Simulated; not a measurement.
# The vacancy V_O (site 2) in TiAl2O5 (Cmcm) at charge +1

Aim: the structure, spin and electronic states of V_O (site 2) in TiAl2O5 (Cmcm) with charge +1. The model is a cell of 64 host atoms with 1 O taken out.

Calculated with an electronic-structure code; plane-wave PAW DFT, PBEsol; relaxation and single points of a defect supercell at fixed charge in a uniform background.

## Step 1: Starting point

The cell holds 63 atoms: 8 Ti, 16 Al and 39 O. Cell: a = 7.208 Å, b = 9.360 Å, c = 9.641 Å, α = 90.0°, β = 90.0°, γ = 90.0°. It derives from TiAl2O5 (space group Cmcm). Nearest the centre at fractional (0.250, 0.312, 0.433): Al11 at 1.86 Å, Al42 at 1.86 Å, Al10 at 2.00 Å, Ti2 at 2.13 Å, O48 at 2.50 Å, O17 at 2.50 Å, O29 at 2.55 Å, O24 at 2.56 Å. The cell carries charge +1.

As a file:

```xyz
63
Lattice="7.2077 0.0000 0.0000 0.0000 9.3605 0.0000 0.0000 0.0000 9.6415" Properties=species:S:1:pos:R:3 pbc="T T T"
Ti    0.0000    6.4108    2.4104
Ti    1.8019    1.7306    2.4104
Ti    0.0000    2.9496    7.2311
Ti    1.8019    7.6299    7.2311
Al    0.0000    5.9978    9.1001
Al    1.8019    1.3176    9.1001
Al    0.0000    3.3626    0.5414
Al    1.8019    8.0429    0.5414
Al    0.0000    5.9978    5.3621
Al    1.8019    1.3176    5.3621
Al    0.0000    3.3626    4.2794
Al    1.8019    8.0429    4.2794
O     0.0000    7.6040    0.6435
O     1.8019    2.9237    0.6435
O     0.0000    1.7565    8.9980
O     1.8019    6.4367    8.9980
O     0.0000    1.7565    5.4643
O     1.8019    6.4367    5.4643
O     0.0000    7.6040    4.1772
O     0.0000    5.0984    1.1339
O     1.8019    0.4182    1.1339
O     0.0000    4.2620    8.5076
O     1.8019    8.9423    8.5076
O     0.0000    2.4732    2.4104
O     1.8019    7.1534    2.4104
O     0.0000    6.8873    7.2311
O     1.8019    2.2071    7.2311
O     0.0000    5.0984    3.6869
O     1.8019    0.4182    3.6869
O     0.0000    4.2620    5.9546
O     1.8019    8.9423    5.9546
Ti    3.6038    6.4108    2.4104
Ti    5.4058    1.7306    2.4104
Ti    3.6038    2.9496    7.2311
Ti    5.4058    7.6299    7.2311
Al    3.6038    5.9978    9.1001
Al    5.4058    1.3176    9.1001
Al    3.6038    3.3626    0.5414
Al    5.4058    8.0429    0.5414
Al    3.6038    5.9978    5.3621
Al    5.4058    1.3176    5.3621
Al    3.6038    3.3626    4.2794
Al    5.4058    8.0429    4.2794
O     3.6038    7.6040    0.6435
O     5.4058    2.9237    0.6435
O     3.6038    1.7565    8.9980
O     5.4058    6.4367    8.9980
O     3.6038    1.7565    5.4643
O     5.4058    6.4367    5.4643
O     3.6038    7.6040    4.1772
O     5.4058    2.9237    4.1772
O     3.6038    5.0984    1.1339
O     5.4058    0.4182    1.1339
O     3.6038    4.2620    8.5076
O     5.4058    8.9423    8.5076
O     3.6038    2.4732    2.4104
O     5.4058    7.1534    2.4104
O     3.6038    6.8873    7.2311
O     5.4058    2.2071    7.2311
O     3.6038    5.0984    3.6869
O     5.4058    0.4182    3.6869
O     3.6038    4.2620    5.9546
O     5.4058    8.9423    5.9546
```

Screening for the image-charge correction: ε∞ = (4.04, 4.01, 4.42), ε0 = (10.47, 9.50, 23.16), from a response run on this crystal (DFPT, PBEsol) at that run's own cell.

The cell's shortest repeat is 7.2 Å.

Spin is on, and the cell's moment is fixed at 1 μB.

## Step 2: Relaxation, PBEsol

Random displacements of about 0.03 Å break the site symmetry at the start, so that the relaxation can reach a distorted minimum if there is one. Forces are taken at the zone centre alone. The cell holds 1 electron fewer than the neutral one, with a uniform background that keeps it neutral on the whole. The electron count is odd, so at least one spin is unpaired; this run locks the moment at 1 μB.

Input file qp1_M1.relax_smeared/input.yaml:

```yaml
crystal:
  lattice:
    - [3.60384442, 0.0, 0.0]
    - [0.0, 9.36046467, 0.0]
    - [0.0, 0.0, 9.64149422]
  atoms:
    - { symbol: Ti, position: [0.0, 0.68488545, 0.25] }
    - { symbol: Ti, position: [0.5, 0.18488545, 0.25] }
    - { symbol: Ti, position: [0.0, 0.31511455, 0.75] }
    - { symbol: Ti, position: [0.5, 0.81511455, 0.75] }
    - { symbol: Al, position: [0.0, 0.6407625, 0.94385021] }
    - { symbol: Al, position: [0.5, 0.1407625, 0.94385021] }
    - { symbol: Al, position: [0.0, 0.3592375, 0.05614979] }
    - { symbol: Al, position: [0.5, 0.8592375, 0.05614979] }
    - { symbol: Al, position: [0.0, 0.6407625, 0.55614979] }
    - { symbol: Al, position: [0.5, 0.1407625, 0.55614979] }
    - { symbol: Al, position: [0.0, 0.3592375, 0.44385021] }
    - { symbol: Al, position: [0.5, 0.8592375, 0.44385021] }
    - { symbol: O, position: [0.0, 0.81235059, 0.06674334] }
    - { symbol: O, position: [0.5, 0.31235059, 0.06674334] }
    - { symbol: O, position: [0.0, 0.18764941, 0.93325666] }
    - { symbol: O, position: [0.5, 0.68764941, 0.93325666] }
    - { symbol: O, position: [0.0, 0.18764941, 0.56674334] }
    - { symbol: O, position: [0.5, 0.68764941, 0.56674334] }
    - { symbol: O, position: [0.0, 0.81235059, 0.43325666] }
    - { symbol: O, position: [0.5, 0.31235059, 0.43325666] }
    - { symbol: O, position: [0.0, 0.5446787, 0.11760341] }
    - { symbol: O, position: [0.5, 0.0446787, 0.11760341] }
    - { symbol: O, position: [0.0, 0.4553213, 0.88239659] }
    - { symbol: O, position: [0.5, 0.9553213, 0.88239659] }
    - { symbol: O, position: [0.0, 0.2642156, 0.25] }
    - { symbol: O, position: [0.5, 0.7642156, 0.25] }
    - { symbol: O, position: [0.0, 0.7357844, 0.75] }
    - { symbol: O, position: [0.5, 0.2357844, 0.75] }
    - { symbol: O, position: [0.0, 0.5446787, 0.38239659] }
    - { symbol: O, position: [0.5, 0.0446787, 0.38239659] }
    - { symbol: O, position: [0.0, 0.4553213, 0.61760341] }
    - { symbol: O, position: [0.5, 0.9553213, 0.61760341] }
  supercell: [2, 1, 1]
  defects: [{ vacancy: 19 }]
total_charge: 1
basis:
  ecutwfc: 420
  xc_grid: 2
hamiltonian:
  xc: pbesol
kpoints:
  mp_grid: { grid: [1, 1, 1] }
magnetization:
  spin_polarized: true
  initial_magnetization: 1
  spin_locking: { lock_magnetization: hard }
scf:
  occupations: { method: fermi_dirac, width: 0.01 }
  max_iter: 80
output:
  forces: true
  charged_corrections: { epsilon: [4.04, 4.01, 4.42], static_epsilon: [10.47, 9.5, 23.16] }
relax:
  f_tol: 0.01
  max_steps: 80
  random_displacement: { amplitude: 0.03, seed: 7 }
checkpoint:
  write: "../qp1_M1.relax_smeared.run"
  compress: false
  write_wavefunctions: true
  write_every: 100000
```

Launch:

```bash
dft run input.yaml --threads 4 --pin off --max-ram 7536MiB --backend cpu --events-out ev --progress --plain --runs-dir out
```

Numbers of over 12 decimals in the logs are rounded to 6 here.

Output:

```text
[... repeated set-up lines and file paths are left out, and long positions are rounded to six places ...]
Engine: dft, x86_64-unknown-linux-gnu
Pseudopotentials: kind: paw
Pseudopotential: Ti, paw, valence charge 12, recommended cutoff 420 eV (normal), Ti.paw
Pseudopotential: Al, paw, valence charge 3, recommended cutoff 420 eV (normal), Al.paw
Pseudopotential: O, paw, valence charge 6, recommended cutoff 420 eV (normal), O.paw
Functional definition: PBEsol
  exchange = pbesol_x
  correlation = pbesol_c
Crystal: 63 atoms, lattice volume = 650.486 Å³
Basis set: ecut = 420 eV, 12695 PW (Γ), exchange–correlation on 100×128×144 points (8 copies of the dense FFT grid, shifted against one another)
Bands: 252, of which v1, the nominal top of the filled ones, is band 189 counted from 1 (188 counted from 0)
Symmetry: 1 space group operations
k-points: 1
Non-local potential: Ti, projectors of the file, l = 0: 3, l = 1: 2, l = 2: 3, l = 3: 1
Non-local potential: Al, projectors of the file, l = 0: 2, l = 1: 2, l = 2: 1
Non-local potential: O, projectors of the file, l = 0: 2, l = 1: 2, l = 2: 1
PAW form: soft (Blöchl's): semilocal exchange-correlation on the pseudo side does not see the compensation charge
PAW frozen core: Ti, regenerated for the run's functional, and the local potential with it (the file was generated under x = pbe(κ = 0.804, μ = 0.219515), c = pbe(β = 0.066725))
PAW frozen core: Al, regenerated for the run's functional, and the local potential with it (the file was generated under x = pbe(κ = 0.804, μ = 0.219515), c = pbe(β = 0.066725))
PAW frozen core: O, regenerated for the run's functional, and the local potential with it (the file was generated under x = pbe(κ = 0.804, μ = 0.219515), c = pbe(β = 0.066725))
PAW one-centre angular grid: Ti, 590 points (default); XC on 64 Gauss nodes
PAW one-centre angular grid: Al, 110 points (default); XC on 64 Gauss nodes
PAW one-centre angular grid: O, 110 points (default); XC on 64 Gauss nodes
Initial density: superposition of atomic densities (chi_scale 0.1, normalization cell, long waves kept (reshape's long-wave potential 0.26 eV rms))
Starting moments: Σ|m| = 1 μB on 63 of 63 sites
Initial wavefunctions: pseudopotential atomic-orbital guess
Functional: x = pbesol(κ = 0.804, μ = 0.123457), c = pbesol(β = 0.046)
SCF iter   1: F=—  HF=-50010.938998 eV  |F-HF|=—  |Δ(HF+E_count)|=         —  Δρ=4.43e-2 (↑4.40e-2 ↓4.43e-2)  dr2=9.09e1  dr2_m=5.23e-2  M=1.000 μB ∫|m|=1.018 μB  β_m=0.30  ethr=3.10e-3  ⟨swp⟩=6.0  Hψ=2120  notcnv=0  defer=18
preconditioner: auto → Resta (q_TF=auto, 2.491 Å⁻¹)  ε∞=5.5  [insulator: Δε(μ)=0.285 eV  Ē_g=12.102 eV  σ=0.010 eV  W_gap=1.00  n_scr=160 (ndim 8)  ℏωp=25.8 eV  f_vac=0.000  D(μ)=0.00/eV (n_scr^D=0)  ε∞_Penn≈5.5]
spin=Collinear: Resta preconditioning applied to the charge; magnetization (m = ρ↑ − ρ↓) channel mixes plain (no charge-response kernel on spin).
SCF iter   2: F=—  HF=-50074.774232 eV  |F-HF|=—  |Δ(HF+E_count)|=    6.38e1  Δρ=2.70e-2 (↑2.64e-2 ↓2.70e-2)  dr2=3.23e1  dr2_m=3.43e-2  M=1.000 μB ∫|m|=1.023 μB  β_m=0.49  ethr=3.10e-3  ⟨swp⟩=3.0  Hψ=978  notcnv=0  defer=116
SCF iter   3: F=—  HF=-50148.023588 eV  |F-HF|=—  |Δ(HF+E_count)|=    7.32e1  Δρ=1.24e-2 (↑1.21e-2 ↓1.24e-2)  dr2=3.78e0  dr2_m=7.96e-3  M=1.000 μB ∫|m|=1.038 μB  β_m=0.68  ethr=3.10e-3  ⟨swp⟩=2.0  Hψ=812  notcnv=0  defer=116
SCF iter   4: F=—  HF=-50156.356349 eV  |F-HF|=—  |Δ(HF+E_count)|=    8.33e0  Δρ=5.53e-3 (↑5.48e-3 ↓5.53e-3)  dr2=1.11e0  dr2_m=9.22e-4  M=1.000 μB ∫|m|=1.045 μB  β_m=0.78  ethr=1.00e-3  ⟨swp⟩=3.5  Hψ=968  notcnv=0  defer=117
SCF iter   5: F=—  HF=-50156.485835 eV  |F-HF|=—  |Δ(HF+E_count)|=   1.29e-1  Δρ=1.51e-3 (↑1.51e-3 ↓1.50e-3)  dr2=4.87e-2  dr2_m=2.17e-5  M=1.000 μB ∫|m|=1.043 μB  β_m=0.79  ethr=2.94e-4  ⟨swp⟩=3.0  Hψ=892  notcnv=0  defer=117
SCF iter   6: F=—  HF=-50156.559727 eV  |F-HF|=—  |Δ(HF+E_count)|=         —  Δρ=9.29e-4 (↑9.17e-4 ↓9.29e-4)  dr2=3.29e-2  dr2_m=9.02e-6  M=1.000 μB ∫|m|=1.043 μB  β_m=0.79  ethr=1.29e-5  ⟨swp⟩=2.5  Hψ=798  notcnv=0  defer=117
SCF iter   7: F=—  HF=-50156.570458 eV  |F-HF|=—  |Δ(HF+E_count)|=   1.07e-2  Δρ=4.27e-4 (↑4.21e-4 ↓4.27e-4)  dr2=7.40e-3  dr2_m=2.27e-6  M=1.000 μB ∫|m|=1.043 μB  β_m=0.90  ethr=8.73e-6  ⟨swp⟩=2.0  Hψ=871  notcnv=0  defer=117
SCF iter   8: F=—  HF=-50156.573680 eV  |F-HF|=—  |Δ(HF+E_count)|=   3.22e-3  Δρ=1.67e-4 (↑1.67e-4 ↓1.65e-4)  dr2=6.46e-4  dr2_m=2.32e-7  M=1.000 μB ∫|m|=1.043 μB  β_m=0.83  ethr=1.96e-6  ⟨swp⟩=2.0  Hψ=891  notcnv=0  defer=117
SCF iter   9: F=—  HF=-50156.573901 eV  |F-HF|=—  |Δ(HF+E_count)|=   2.21e-4  Δρ=8.96e-5 (↑8.90e-5 ↓8.96e-5)  dr2=2.74e-4  dr2_m=4.61e-8  M=1.000 μB ∫|m|=1.043 μB  β_m=0.92  ethr=1.71e-7  ⟨swp⟩=2.0  Hψ=739  notcnv=0  defer=117
SCF iter  10: F=—  HF=-50156.573995 eV  |F-HF|=—  |Δ(HF+E_count)|=   9.39e-5  Δρ=1.44e-5 (↑1.40e-5 ↓1.44e-5)  dr2=4.41e-6  dr2_m=2.38e-8  M=1.000 μB ∫|m|=1.043 μB  β_m=0.96  ethr=7.27e-8  ⟨swp⟩=2.0  Hψ=875  notcnv=0  defer=117
SCF iter  11: F=—  HF=-50156.574001 eV  |F-HF|=—  |Δ(HF+E_count)|=   6.00e-6  Δρ=6.30e-6 (↑6.30e-6 ↓6.05e-6)  dr2=8.35e-7  dr2_m=1.84e-9  M=1.000 μB ∫|m|=1.043 μB  β_m=0.90  ethr=1.17e-9  ⟨swp⟩=2.0  Hψ=881  notcnv=0  defer=117
SCF iter  12: F=-50156.574001 eV  HF=-50156.574001 eV  |F-HF|=1.90e-7  |Δ(HF+E_count)|=   3.59e-7  Δρ=3.16e-6 (↑3.16e-6 ↓3.15e-6)  dr2=3.16e-7  dr2_m=2.01e-10  M=1.000 μB ∫|m|=1.043 μB  ethr=2.21e-10  ⟨swp⟩=1.0  Hψ=1393  notcnv=0
SCF 1 converged in 12 iterations: F = -50156.574001 eV  dr2 = 3.16e-7
  greatest PAW one-centre occupation: 0.999 electrons in one spin orbital (limit 2), on the Ti atom at site 31 (counted from 0), in its partial waves of l = 0
relax step   1: F+E_penalty+E_count = -50156.57400082 eV  Δ(F+E_penalty+E_count) = +0.000e0 eV  max|allowed force component| = 2.425e0 eV/Å  Δτ_max = 0.0000 Å  (12 SCF iters, dr2 threshold 2.50e-6 eV, accepted)
[... the SCF cycles and remarks between the steps are left out from here to the last step ...]
relax step   2: F+E_penalty+E_count = -50157.59161572 eV  Δ(F+E_penalty+E_count) = -1.018e0 eV  max|allowed force component| = 1.536e0 eV/Å  Δτ_max = 0.0935 Å  (7 SCF iters, dr2 threshold 1.00e-4 eV, accepted)
relax step   3: F+E_penalty+E_count = -50157.99696779 eV  Δ(F+E_penalty+E_count) = -4.054e-1 eV  max|allowed force component| = 1.924e-1 eV/Å  Δτ_max = 0.0990 Å  (6 SCF iters, dr2 threshold 1.00e-4 eV, accepted)
relax step   4: F+E_penalty+E_count = -50158.02083942 eV  Δ(F+E_penalty+E_count) = -2.387e-2 eV  max|allowed force component| = 7.284e-2 eV/Å  Δτ_max = 0.0266 Å  (7 SCF iters, dr2 threshold 2.31e-6 eV, accepted)
relax step   5: F+E_penalty+E_count = -50158.02351522 eV  Δ(F+E_penalty+E_count) = -2.676e-3 eV  max|allowed force component| = 1.591e-2 eV/Å  Δτ_max = 0.0117 Å  (8 SCF iters, dr2 threshold 3.32e-7 eV, accepted)
SCF iter   1: F=—  HF=-50158.023384 eV  |F-HF|=—  |Δ(HF+E_count)|=         —  Δρ=6.17e-5 (↑6.04e-5 ↓6.17e-5)  dr2=8.86e-5  dr2_m=2.87e-7  M=1.000 μB ∫|m|=1.048 μB  β_m=0.65  ethr=1.90e-7  ⟨swp⟩=4.0  Hψ=1147  notcnv=0  defer=113
SCF iter   2: F=—  HF=-50158.023642 eV  |F-HF|=—  |Δ(HF+E_count)|=   2.58e-4  Δρ=2.61e-5 (↑2.54e-5 ↓2.61e-5)  dr2=1.71e-5  dr2_m=5.19e-8  M=1.000 μB ∫|m|=1.048 μB  β_m=0.65  ethr=2.35e-8  ⟨swp⟩=2.5  Hψ=809  notcnv=0  defer=113
SCF iter   3: F=—  HF=-50158.023642 eV  |F-HF|=—  |Δ(HF+E_count)|=   8.66e-7  Δρ=6.69e-6 (↑6.60e-6 ↓6.69e-6)  dr2=1.33e-6  dr2_m=2.77e-9  M=1.000 μB ∫|m|=1.048 μB  β_m=0.69  ethr=4.53e-9  ⟨swp⟩=2.0  Hψ=735  notcnv=0  defer=113
SCF iter   4: F=—  HF=-50158.023642 eV  |F-HF|=—  |Δ(HF+E_count)|=   1.06e-7  Δρ=2.60e-6 (↑2.60e-6 ↓2.50e-6)  dr2=2.24e-7  dr2_m=5.70e-10  M=1.000 μB ∫|m|=1.048 μB  β_m=0.84  ethr=3.54e-10  ⟨swp⟩=2.0  Hψ=865  notcnv=0  defer=113
SCF iter   5: F=—  HF=-50158.023642 eV  |F-HF|=—  |Δ(HF+E_count)|=   3.93e-8  Δρ=7.16e-7 (↑7.16e-7 ↓7.06e-7)  dr2=1.58e-8  dr2_m=2.22e-11  M=1.000 μB ∫|m|=1.048 μB  β_m=0.90  ethr=5.93e-11  ⟨swp⟩=2.0  Hψ=881  notcnv=0  defer=113
SCF iter   6: F=-50158.023642 eV  HF=-50158.023642 eV  |F-HF|=4.43e-8  |Δ(HF+E_count)|=   1.42e-8  Δρ=1.15e-6 (↑1.15e-6 ↓1.08e-6)  dr2=4.81e-8  dr2_m=2.93e-11  M=1.000 μB ∫|m|=1.048 μB  ethr=4.18e-12  ⟨swp⟩=1.0  Hψ=1354  notcnv=0
SCF 6 converged in 6 iterations: F = -50158.023642 eV  dr2 = 4.81e-8
relax step   6: F+E_penalty+E_count = -50158.02364163 eV  Δ(F+E_penalty+E_count) = -1.264e-4 eV  max|allowed force component| = 2.793e-3 eV/Å  Δτ_max = 0.0023 Å  (6 SCF iters, accepted)
NSCF: frozen V_eff on 1 k-points
the band table was solved once a step of the walk had ended and its energy, with any forces and stress, was formed, with the checks that follow a solve (2243 applications of the Hamiltonian). They found nothing against the state; [...]
SCF converged after 6 iterations
Stability checked in part: among states of this total moment the steps that led to this state did not find it unstable. No probe was made; neither looks for a lower state of another moment (fixed_total_moment; see scf.lower_state_search)
Magnetization: 1.0000 μB (189.0000 up, 188.0000 down)
Absolute magnetization: 1.0506 μB (∫|ρ↑−ρ↓|, with the PAW one-centre terms)
Spin contamination: 0.0021 ħ² per cell (⟨S²⟩ above its minimum at these occupations)
Per-site moments (μB) at R_I (Å): [(0.011232, 0.759792), (0.057472, 0.744195), (0.012715, 0.752195), [... 60 left out ...]
Free energy (F): -50158.023642 eV
Harris-Foulkes:  -50158.023642 eV  (|F-HF|=4.43e-8)
Internal energy: -50158.023642 eV  (E = F + TS)
E sigma→0 (E₀):  -50158.023642 eV
Fermi energy:    9.415590 (↑ 9.416410, ↓ 8.219321) eV
--- Per-component energies (eV) ---
  E_band       = -1903.096144
  E_kinetic    = 9495.919549
  E_local      = -24737.250808  (includes V_loc(G=0)·N_el)
  E_nonlocal   = 2059.989525
  E_hartree    = 9606.347458
  E_xc         = -4282.400815
  E_vxc        = -5135.099535  (∫ρ·V_xc dr)
  E_paw        = -21391.155568  (= ΣΔE_a)
  E_vpaw       = -2799.450119  (= ΣTr[D̂ρ^β])
  E_aug_tail   = 0.097849  (compensation charges beyond the density's cutoff)
  E_ewald      = -20912.368358
  E_core_change = 2.797527  (= ΣΔE_core)
  E_smearing   = -0.000000  (= −TS)
  E_closure    = -0.000000  (closes the sum)
  E_deformation_potential = 16.882954  (in the stress; not in F)
  Σ components = -50158.023642   (vs F -50158.023642, Δ=0.00e0)
--- Forces (eV/Å), atoms counted from 1 ---
  atom   1  Ti     0.00019587     0.00020269     0.00012206
  atom   2  Ti    -0.00028942     0.00006666     0.00109293
  [... 7 atoms left out ...]
  atom  10  Al    -0.00025952    -0.00095160     0.00070616
  atom  11  Al     0.00066625     0.00033075    -0.00116769
  [... 5 atoms left out ...]
  atom  17  O     -0.00074656     0.00061293     0.00068588
  [... 6 atoms left out ...]
  atom  24  O      0.00065664    -0.00029869    -0.00061362
  [... 4 atoms left out ...]
  atom  29  O     -0.00012562     0.00145293    -0.00237735
  [... 12 atoms left out ...]
  atom  42  Al    -0.00086655     0.00110570     0.00050680
  [... 5 atoms left out ...]
  atom  48  O      0.00168810     0.00040200     0.00057521
  [... 7 atoms left out ...]
  atom  56  O     -0.00182145     0.00021363    -0.00007822
  [... 5 atoms left out ...]
  atom  62  O     -0.00016429    -0.00048573    -0.00043836
  [... 1 atom left out ...]
  max |Σ_I F_I| component: 3.43e-5 eV/Å
--- Charged-cell corrections in eV (Makov–Payne, q = +1.000 e, ε = [10.470, 9.500, 23.160]) ---
  F (periodic)     = -50158.023642  (uncorrected; the corrections below are reported, never added to it)
  E_corr1          = +0.169471  (monopole, q²α_M/2ε̄L, of the cell on which ε is isotropic)
  F Makov-Payne    = -50157.854171  (F + E_corr1; no measured alignment; for a localised charge, not one spread in a band: unchecked)
  no potential alignment in this run, which stands beside a crystal: run the host's input off dft write-host-input, and read the two finished runs by dft place-levels (neither reads a slab, a wire or a sheet, whose cell leaves a vacuum)
--- Band table (eV) ---
  k-point 0 ↑: bands = ["-49.3167", "-49.2627", "-49.2584", "-49.1652", [... 244 left out ...] "17.1427", "17.1434", "17.2581", "17.2760"]
  k-point 0 ↓: bands = ["-49.2851", "-49.2441", "-49.2397", "-49.1637", [... 244 left out ...] "17.1644", "17.1975", "17.2660", "17.2787"]
--- Relaxed structure (6 steps of the walk, 6 accepted, 0 SCFs on fresh bases) ---
  F+E_penalty+E_count = -50158.02364163 eV   max|allowed force component| = 2.793e-3 eV/Å
  atoms:
    - { symbol: Ti, position: [0.000816, 0.686528, 0.248840] }
    - { symbol: Ti, position: [0.250368, 0.181171, 0.245980] }
    [... 7 atoms left out ...]
    - { symbol: Al, position: [0.250354, 0.128638, 0.569056] }
    - { symbol: Al, position: [-0.008247, 0.361852, 0.442783] }
    [... 5 atoms left out ...]
    - { symbol: O, position: [0.012436, 0.193566, 0.559828] }
    [... 6 atoms left out ...]
    - { symbol: O, position: [0.005213, 0.262235, 0.259808] }
    [... 4 atoms left out ...]
    - { symbol: O, position: [0.250359, 0.051767, 0.387170] }
    [... 12 atoms left out ...]
    - { symbol: Al, position: [0.508960, 0.361845, 0.442764] }
    [... 5 atoms left out ...]
    - { symbol: O, position: [0.488268, 0.193564, 0.559827] }
    [... 7 atoms left out ...]
    - { symbol: O, position: [0.495531, 0.262226, 0.259794] }
    [... 5 atoms left out ...]
    - { symbol: O, position: [0.492661, 0.455200, 0.615653] }
    [... 1 atom left out ...]
```

The job ended after 61 s (4 threads of AMD EPYC 7R43, shared host; peak memory 1.4 GiB; 3.4 min of CPU time).

Relaxation path:

| step | energy less that of the first step (eV) | largest force component (eV/Å) |
| --- | --- | --- |
| 1 | 0.0000 | 2.4251 |
| 2 | -1.0176 | 1.5360 |
| 3 | -1.4230 | 0.1924 |
| 4 | -1.4468 | 0.0728 |
| 5 | -1.4495 | 0.0159 |
| 6 | -1.4496 | 0.0028 |

The atoms that moved most (Å, from the sites as typed, ahead of the random displacement, the mean shift of all atoms taken out):

| atom | dx | dy | dz | length |
| --- | --- | --- | --- | --- |
| Al10 | 0.000 | -0.110 | 0.125 | 0.167 |
| O59 | 0.000 | 0.050 | -0.116 | 0.126 |
| O48 | -0.087 | 0.059 | -0.066 | 0.124 |
| O17 | 0.087 | 0.059 | -0.066 | 0.124 |
| O24 | 0.035 | -0.015 | 0.095 | 0.103 |
| O56 | -0.035 | -0.015 | 0.095 | 0.102 |
| O29 | 0.000 | 0.070 | 0.047 | 0.084 |
| Ti4 | 0.000 | -0.069 | 0.023 | 0.073 |

The largest force component ends at 0.0028 eV/Å, within the tolerance of 0.01 eV/Å. The energy fell by 1.45 eV, counted from the randomly displaced start.

Neighbours of the ideal centre at the end:

| atom | distance (Å) |
| --- | --- |
| Al11 | 1.920 |
| Al42 | 1.925 |
| Al10 | 2.161 |
| Ti2 | 2.184 |
| O17 | 2.379 |
| O48 | 2.382 |
| O24 | 2.476 |
| O29 | 2.479 |
| O56 | 2.480 |

(Part 1 of 2 ends here.)

[Logs are printed without paths, hosts, clocks, repeated set-up lines and the standing remarks that a program may print on its own settings, such as how far it seeks lower states.]

[Hosts, paths, dates, database ids (printed as entryN), source tags and the programs' standing remarks are cut or masked in the printed files.]

[A defect's name tells the site on which it was built; relaxed atoms can leave that site.]

[For some hosts the program warned that the k-mesh of the response run may be too coarse for force constants and the static dielectric constant; such warnings are not shown here.]
